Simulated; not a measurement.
# The self-interstitial O_i (4-fold void) in In2O3 (R-3c) at charge 0

Aim: the structure, spin and electronic states of O_i (4-fold void) in In2O3 (R-3c) with charge 0. The model is a cell of 80 host atoms with 1 O put in.

Program: an electronic-structure code. Level of theory: plane-wave PAW DFT, r2SCAN and PBEsol; relaxation and single points of a defect supercell. Results are calculated unless marked as measured.

This is a report of a sequence of runs, with most program output left out.

### 1. The structure

The cell holds 81 atoms: 32 In and 49 O. Cell: a = 11.607 Å, b = 11.607 Å, c = 11.607 Å, α = 56.7°, β = 56.7°, γ = 56.7°. It derives from In2O3 (space group R-3c). Nearest the centre at fractional (0.233, 0.310, 0.176): O81 at 0.00 Å, O9 at 1.93 Å, O5 at 1.93 Å, O6 at 1.93 Å, In3 at 1.93 Å, In1 at 2.49 Å, In24 at 2.53 Å, In12 at 2.69 Å.

Known beforehand: the electronic dielectric constant, (5.22, 5.22, 4.98), and the static one, (12.14, 12.14, 15.15), computed on the host (DFPT, PBEsol, on the r2SCAN cell), and a cell off the functional's own equilibrium shifts the ionic part.

The cell's shortest repeat is 11.0 Å.

The total moment is held at 2 μB.

### 2. Relaxation, r2SCAN

Each atom starts 0.05 Å or so off its site in a random direction. Forces are taken at one point at (¼, ¼, ¼). The moment is locked at 2 μB to get this spin state; other moments, where tried, are runs of their own.

The input, q0_M2.relax/input.yaml:

```yaml
crystal:
  lattice:
    - [5.50869548, 3.18044685, 9.70899349]
    - [-5.50869548, 3.18044685, 9.70899349]
    - [0.0, -6.36089361, 9.70899352]
  atoms:
    - { symbol: In, position: [0.32146711, 0.32146711, 0.32146711] }
    - { symbol: In, position: [0.42853289, 0.42853289, 0.42853289] }
    - { symbol: In, position: [0.17853289, 0.17853289, 0.17853289] }
    - { symbol: In, position: [0.07146711, 0.07146711, 0.07146711] }
    - { symbol: O, position: [0.02329444, 0.375, 0.22670556] }
    - { symbol: O, position: [0.375, 0.22670556, 0.02329444] }
    - { symbol: O, position: [0.22670556, 0.02329444, 0.375] }
    - { symbol: O, position: [0.47670556, 0.125, 0.27329444] }
    - { symbol: O, position: [0.27329444, 0.47670556, 0.125] }
    - { symbol: O, position: [0.125, 0.27329444, 0.47670556] }
    - { symbol: In, position: [0.32146711, 0.32146711, 0.82146711] }
    - { symbol: In, position: [0.42853289, 0.42853289, 0.92853289] }
    - { symbol: In, position: [0.17853289, 0.17853289, 0.67853289] }
    - { symbol: In, position: [0.07146711, 0.07146711, 0.57146711] }
    - { symbol: O, position: [0.02329444, 0.375, 0.72670556] }
    - { symbol: O, position: [0.375, 0.22670556, 0.52329444] }
    - { symbol: O, position: [0.22670556, 0.02329444, 0.875] }
    - { symbol: O, position: [0.47670556, 0.125, 0.77329444] }
    - { symbol: O, position: [0.27329444, 0.47670556, 0.625] }
    - { symbol: O, position: [0.125, 0.27329444, 0.97670556] }
    - { symbol: In, position: [0.32146711, 0.82146711, 0.32146711] }
    - { symbol: In, position: [0.42853289, 0.92853289, 0.42853289] }
    - { symbol: In, position: [0.17853289, 0.67853289, 0.17853289] }
    - { symbol: In, position: [0.07146711, 0.57146711, 0.07146711] }
    - { symbol: O, position: [0.02329444, 0.875, 0.22670556] }
    - { symbol: O, position: [0.375, 0.72670556, 0.02329444] }
    - { symbol: O, position: [0.22670556, 0.52329444, 0.375] }
    - { symbol: O, position: [0.47670556, 0.625, 0.27329444] }
    - { symbol: O, position: [0.27329444, 0.97670556, 0.125] }
    - { symbol: O, position: [0.125, 0.77329444, 0.47670556] }
    - { symbol: In, position: [0.32146711, 0.82146711, 0.82146711] }
    - { symbol: In, position: [0.42853289, 0.92853289, 0.92853289] }
    - { symbol: In, position: [0.17853289, 0.67853289, 0.67853289] }
    - { symbol: In, position: [0.07146711, 0.57146711, 0.57146711] }
    - { symbol: O, position: [0.02329444, 0.875, 0.72670556] }
    - { symbol: O, position: [0.375, 0.72670556, 0.52329444] }
    - { symbol: O, position: [0.22670556, 0.52329444, 0.875] }
    - { symbol: O, position: [0.47670556, 0.625, 0.77329444] }
    - { symbol: O, position: [0.27329444, 0.97670556, 0.625] }
    - { symbol: O, position: [0.125, 0.77329444, 0.97670556] }
    - { symbol: In, position: [0.82146711, 0.32146711, 0.32146711] }
    - { symbol: In, position: [0.92853289, 0.42853289, 0.42853289] }
    - { symbol: In, position: [0.67853289, 0.17853289, 0.17853289] }
    - { symbol: In, position: [0.57146711, 0.07146711, 0.07146711] }
    - { symbol: O, position: [0.52329444, 0.375, 0.22670556] }
    - { symbol: O, position: [0.875, 0.22670556, 0.02329444] }
    - { symbol: O, position: [0.72670556, 0.02329444, 0.375] }
    - { symbol: O, position: [0.97670556, 0.125, 0.27329444] }
    - { symbol: O, position: [0.77329444, 0.47670556, 0.125] }
    - { symbol: O, position: [0.625, 0.27329444, 0.47670556] }
    - { symbol: In, position: [0.82146711, 0.32146711, 0.82146711] }
    - { symbol: In, position: [0.92853289, 0.42853289, 0.92853289] }
    - { symbol: In, position: [0.67853289, 0.17853289, 0.67853289] }
    - { symbol: In, position: [0.57146711, 0.07146711, 0.57146711] }
    - { symbol: O, position: [0.52329444, 0.375, 0.72670556] }
    - { symbol: O, position: [0.875, 0.22670556, 0.52329444] }
    - { symbol: O, position: [0.72670556, 0.02329444, 0.875] }
    - { symbol: O, position: [0.97670556, 0.125, 0.77329444] }
    - { symbol: O, position: [0.77329444, 0.47670556, 0.625] }
    - { symbol: O, position: [0.625, 0.27329444, 0.97670556] }
    - { symbol: In, position: [0.82146711, 0.82146711, 0.32146711] }
    - { symbol: In, position: [0.92853289, 0.92853289, 0.42853289] }
    - { symbol: In, position: [0.67853289, 0.67853289, 0.17853289] }
    - { symbol: In, position: [0.57146711, 0.57146711, 0.07146711] }
    - { symbol: O, position: [0.52329444, 0.875, 0.22670556] }
    - { symbol: O, position: [0.875, 0.72670556, 0.02329444] }
    - { symbol: O, position: [0.72670556, 0.52329444, 0.375] }
    - { symbol: O, position: [0.97670556, 0.625, 0.27329444] }
    - { symbol: O, position: [0.77329444, 0.97670556, 0.125] }
    - { symbol: O, position: [0.625, 0.77329444, 0.47670556] }
    - { symbol: In, position: [0.82146711, 0.82146711, 0.82146711] }
    - { symbol: In, position: [0.92853289, 0.92853289, 0.92853289] }
    - { symbol: In, position: [0.67853289, 0.67853289, 0.67853289] }
    - { symbol: In, position: [0.57146711, 0.57146711, 0.57146711] }
    - { symbol: O, position: [0.52329444, 0.875, 0.72670556] }
    - { symbol: O, position: [0.875, 0.72670556, 0.52329444] }
    - { symbol: O, position: [0.72670556, 0.52329444, 0.875] }
    - { symbol: O, position: [0.97670556, 0.625, 0.77329444] }
    - { symbol: O, position: [0.77329444, 0.97670556, 0.625] }
    - { symbol: O, position: [0.625, 0.77329444, 0.97670556] }
    - { symbol: O, position: [0.232823, 0.310221, 0.176441] }
  host:
    repeats: [2, 2, 2]
    atoms:
      - { symbol: In, position: [0.64293421, 0.64293421, 0.64293421] }
      - { symbol: In, position: [0.85706579, 0.85706579, 0.85706579] }
      # ... 8 more atoms of the perfect host
basis:
  ecutwfc: 500
  xc_grid: 2
hamiltonian:
  xc: r2scan
  pseudopotentials: { kind: paw, paw: { folder: soft_1 } }
kpoints:
  mp_grid: { grid: [1, 1, 1], shift: [0.25, 0.25, 0.25] }
magnetization:
  spin_polarized: true
  initial_magnetization: 2
  spin_locking: { lock_magnetization: hard }
scf:
  occupations: { method: fixed }
  max_iter: 100
output:
  forces: true
  charged_corrections:
    epsilon: [5.22, 5.22, 4.98]
    static_epsilon: [12.14, 12.14, 15.15]
    defect_position: [0.232823, 0.310221, 0.176441]
relax:
  f_tol: 0.02
  max_steps: 80
  random_displacement: { amplitude: 0.05, seed: 6135 }
checkpoint:
  write: "../q0_M2.relax.run"
  compress: false
  write_wavefunctions: true
  write_every: 100000
```

Run with:

```console
dft run input.yaml --threads 10 --pin off --max-ram 37683MiB --backend cuda --events-out ev --progress --plain --runs-dir out
```

It took 23 s on 1 × NVIDIA H100 80GB HBM3 with 10 threads of AMD EPYC 7R13 (Zen 3), shared host; peak memory 3 GiB; 53 s of CPU time.

Relaxation path:

```
step  energy less that of the first step (eV)  largest force component (eV/Å)
   1                                   0.0000                          4.1223
   2                                  -2.5758                          1.6286
   3                                  -3.0716                          0.4826
   4                                  -3.0991                          0.3940
   5                                  -3.1397                          0.2916
   6                                  -3.1553                          0.0749
   7                                  -3.1601                          0.0338
   8                                  -3.1616                          0.0430
   9                                  -3.1580                          0.1053
  10                                  -3.1627                          0.0204
  11                                  -3.1629                          0.0118
```

Relaxation step 9 was tried and not accepted.

The atoms that moved most (Å, from the sites as typed, ahead of the random displacement, the mean shift of all atoms taken out):

```
atom      dx      dy      dz  length
  O9   0.163   0.372   0.500   0.644
 O81  -0.139   0.187   0.306   0.384
  O5  -0.173  -0.057  -0.147   0.234
  O6   0.129   0.054  -0.103   0.174
 O45   0.068  -0.037   0.063   0.100
In41  -0.040  -0.049  -0.074   0.097
 O68   0.082   0.022  -0.017   0.087
  O8   0.063  -0.010   0.034   0.072
```

The largest force component ends at 0.0118 eV/Å, within the tolerance of 0.02 eV/Å. The energy fell by 3.16 eV, counted from the randomly displaced start.

Neighbours of O81 at the end:

```
atom  distance (Å)
  O9         2.104
  O6         2.258
 In1         2.280
 In3         2.283
  O5         2.306
In24         2.367
In12         2.534
 O10         2.861
 O37         2.876
  O8         2.917
```

### 3. Single point

The relaxed structure is kept and the sampling changed to a 2×2×2 shifted mesh. This run also reports how far each state near the gap is spread, and the spin density at the nuclei.

The sampling is now a 2×2×2 shifted mesh.

The input, q0_M2.point/input.yaml:

```yaml
crystal:
  checkpoint: "../q0_M2.relax.run"
  host: checkpoint
basis:
  ecutwfc: 500
  xc_grid: 2
hamiltonian:
  xc: r2scan
  pseudopotentials: { kind: paw, paw: { folder: soft_1 } }
kpoints:
  mp_grid: { grid: [2, 2, 2], shift: [0.5, 0.5, 0.5] }
magnetization:
  spin_polarized: true
  initial_magnetization: 2
  spin_locking: { lock_magnetization: hard }
scf:
  occupations: { method: fermi_dirac, width: 0.01 }
  max_iter: 100
output:
  forces: true
  eigenvalues: true
  charged_corrections:
    epsilon: [5.22, 5.22, 4.98]
    static_epsilon: [12.14, 12.14, 15.15]
    defect_position: [0.232823, 0.310221, 0.176441]
  eigenstates: { localisation: true }
  populations: true
  efg: {}
  band_densities: [{ bands: [v1, v1] }, { bands: [c1, c1] }]
  write_density: true
  write_potential: true
  volumetric_format: npy
checkpoint:
  read: "../q0_M2.relax.run"
  write: "../q0_M2.point.run"
  compress: false
  write_wavefunctions: false
  write_every: 100000
```

It took 19 s on 1 × NVIDIA H100 80GB HBM3 with 10 threads; peak memory 3.4 GiB.

Under r2SCAN at a 2×2×2 shifted mesh the largest force component on this structure is 0.03 eV/Å.

From eigenstates.tsv, first k-point; energies on the run's zero. The participation number counts the atoms that a state is spread over, of 81; bands count from 0.

```
spin  band  energy (eV)  occupation  participation  largest share on  share
down   348        8.507        1.00           44.0               O17   0.05
down   349        8.515        1.00           43.1               O66   0.04
down   350        8.522        1.00           41.7               O59   0.05
down   351        8.546        1.00           37.6                O5   0.06
down   352        8.572        1.00           16.0               O45   0.18
down   353        8.835        1.00           11.3               O81   0.18
down   354       10.189        0.00            3.1               O81   0.50
down   355       10.651        0.00            5.5                O9   0.32
down   356       10.932        0.00           36.9                O9   0.11
down   357       12.721        0.00           80.0              In24   0.02
down   358       13.940        0.00           65.4              In24   0.03
  up   350        8.490        1.00           42.6               O80   0.05
  up   351        8.508        1.00           41.4               O59   0.05
  up   352        8.518        1.00           43.7               O45   0.05
  up   353        8.532        1.00           36.2               O49   0.06
  up   354        8.549        1.00           25.8               O45   0.13
  up   355        8.723        1.00            9.1               O81   0.18
  up   356       10.852        0.00           80.1              In24   0.02
  up   357       12.680        0.00           79.9              In24   0.02
  up   358       13.910        0.00           63.5              In24   0.05
  up   359       13.946        0.00           68.3              In33   0.03
  up   360       13.985        0.00           65.4              In72   0.03
```

Under r2SCAN at the first k-point of a 2×2×2 shifted mesh, the highest filled state is spin down, spread over 11 of 81 atoms, and the lowest empty one, 1.35 eV above it, is spin down, spread over 3 of 81 atoms.

Löwdin populations of the atoms near the centre, and their excess over far atoms of the same element, which can also hold differences between inequivalent host sites (the log counts sites from 0):

```
atom  distance from the centre (Å)  electrons  excess
 O81                          0.38      6.407  -0.377
 In3                          1.91     11.729  -0.011
  O6                          2.10      6.680  -0.105
  O5                          2.16      6.740  -0.045
 In1                          2.48     11.733  -0.007
  O9                          2.48      6.607  -0.177
In24                          2.53     11.734  -0.006
In12                          2.74     11.733  -0.007
```

The largest moments in the atoms' spheres: O81 0.94, O9 0.49, O6 0.30, O5 0.15, O26 0.04, O18 0.01 μB.

Isotropic hyperfine couplings from the contact spin densities (Fermi contact term with core polarisation, no dipolar part), the largest:

```
atom  isotope  distance from the centre (Å)  contact spin density (e/Å³)  A (MHz)
 In3    115In                          1.91                        -1.65   -120.3
 In1    115In                          2.48                        -1.32    -96.2
In12    115In                          2.74                        -1.25    -91.2
In24    115In                          2.53                       -0.773    -56.5
 O81      17O                          0.38                         1.02    -45.8
In23    115In                          4.04                       -0.512    -37.4
  O9      17O                          2.48                        0.744    -33.4
In44    115In                          3.38                       -0.430    -31.4
  O6      17O                          2.10                        0.596    -26.8
In11    115In                          3.63                       -0.357    -26.1
```

Spin density in the ac plane at fractional y = 0.310, through the centre, with atoms of In and O within 0.45 Å of it.

Ten even steps from '0' (-0.07 × 1e-1 e/Å³) to '9' (8.38 × 1e-1 e/Å³), each cell a mean:
```
000000000000000000000000000000000
000000000000000000000000000000000
000000000000000000000000000000000
000000000000000000000000000000000
000000000000000000000000000000000
000000000000000000000000000000000
000000000000000000000000000000000
000000000000000000000000000000000
000000000000000000000000000000000
000000000000000000000000000000000
000000000000000000000000000000000
000000000000000000000000000000000
000000000000000000000000000000000
000000000000000000000000000000000
000000000000000000000000000000000
000000000000000000000000000000000
000000000000000000000000000000000
000000000000000000000000000000000
000000241000000000000000000000000
000000279610000000000000000000000
000000015841000000000000000000000
000000000110000000000000000000000
000000000000000000000000000000000
000000000000000000000000000000000
```
Columns run along a (11.6 Å), rows up along c (11.6 Å). Atoms in or near the plane, at fractional coordinates: In at (0.32, 0.32), O at (0.12, 0.48), In at (0.32, 0.82), O at (0.12, 0.98), In at (0.81, 0.32), O at (0.62, 0.48), In at (0.82, 0.82), O at (0.63, 0.98), O at (0.24, 0.17).

Electrostatic potential energy in the ac plane at fractional y = 0.310, through the centre, with atoms of In and O within 0.45 Å of it. With pseudopotentials it is smooth inside the atoms' cores, unlike the true potential.

Ten even steps from '0' (-26 eV) to '9' (15 eV), each cell a mean:
```
783005898999987678710389889988876
788413776678998777862268756789887
899998862013689988899887410147999
999999962000168999999998400003799
889999985100027998999999730000489
646999998620026885589999975201478
865899999986567897569999998765689
998889999999989999888899999999899
999888899999999999988889999999999
999988899999999999998889999999999
999999999999988999999999999999889
884369999998887788535899999888777
783005999998887678600389899988766
788423876578998778863267656789887
889988862013689988999887200258998
999999972000158999999998300004899
899999986100027987899999620001689
669999988631016884269999974101588
878999623686557897558999998766789
998888710169989999888899999999999
998878873159999999988889999999999
999888899889999999998888999999999
999999899999988999999999999999889
884369999999987788746899999888878
```
Columns run along a (11.6 Å; values clipped at the 3rd and 97th percentile), rows up along c (11.6 Å). Atoms in or near the plane, at fractional coordinates: In at (0.32, 0.32), O at (0.12, 0.48), In at (0.32, 0.82), O at (0.12, 0.98), In at (0.81, 0.32), O at (0.62, 0.48), In at (0.82, 0.82), O at (0.63, 0.98), O at (0.24, 0.17).

Valence density in the ac plane at fractional y = 0.310, through the centre, with atoms of In and O within 0.45 Å of it. It is the smooth field of the valence electrons, not physical close to the nuclei.

Ten steps, logarithmic in the rise over the least value, from '0' (0.03 × 1e0 e/Å³) to '9' (8.38 × 1e0 e/Å³), each cell a mean:
```
347886321234433333578742122444333
234677533333332222357764333333322
112344446776322121123444578752211
221111236999732222111122479985222
543100014799863344421000258997434
566420001367763356642100024787434
456531000123432235654200001233322
134432000001111112444210000011111
012222100000000000122211000000000
111111111111000011111111111110000
234321111233211123433211123322111
356753111345432224676421123443322
347886321234443333588742122444333
234676433333332222357754343333322
112344446776321111123444578642211
211011236899742233211122589985222
432101124799963345531001369997434
554212344467763346753100025776434
455323577533432235664210001233223
234323578853111012344310000011101
012222357753100000122211000000000
111122123443100001111111111110000
234321111222211112332111123332111
356753111233322223566421123444322
```
Columns run along a (11.6 Å), rows up along c (11.6 Å). Atoms in or near the plane, at fractional coordinates: In at (0.32, 0.32), O at (0.12, 0.48), In at (0.32, 0.82), O at (0.12, 0.98), In at (0.81, 0.32), O at (0.62, 0.48), In at (0.82, 0.82), O at (0.63, 0.98), O at (0.24, 0.17).

[end of part 1 of 2]

[Logs are printed without paths, hosts, clocks, repeated set-up lines and the standing remarks that a program may print on its own settings, such as how far it seeks lower states.]

[Hosts, paths, dates, database ids (printed as entryN), source tags and the programs' standing remarks are cut or masked in the printed files.]

[A defect's name tells the site on which it was built; relaxed atoms can leave that site.]

[For some hosts the program warned that the k-mesh of the response run may be too coarse for force constants and the static dielectric constant; such warnings are not shown here.]
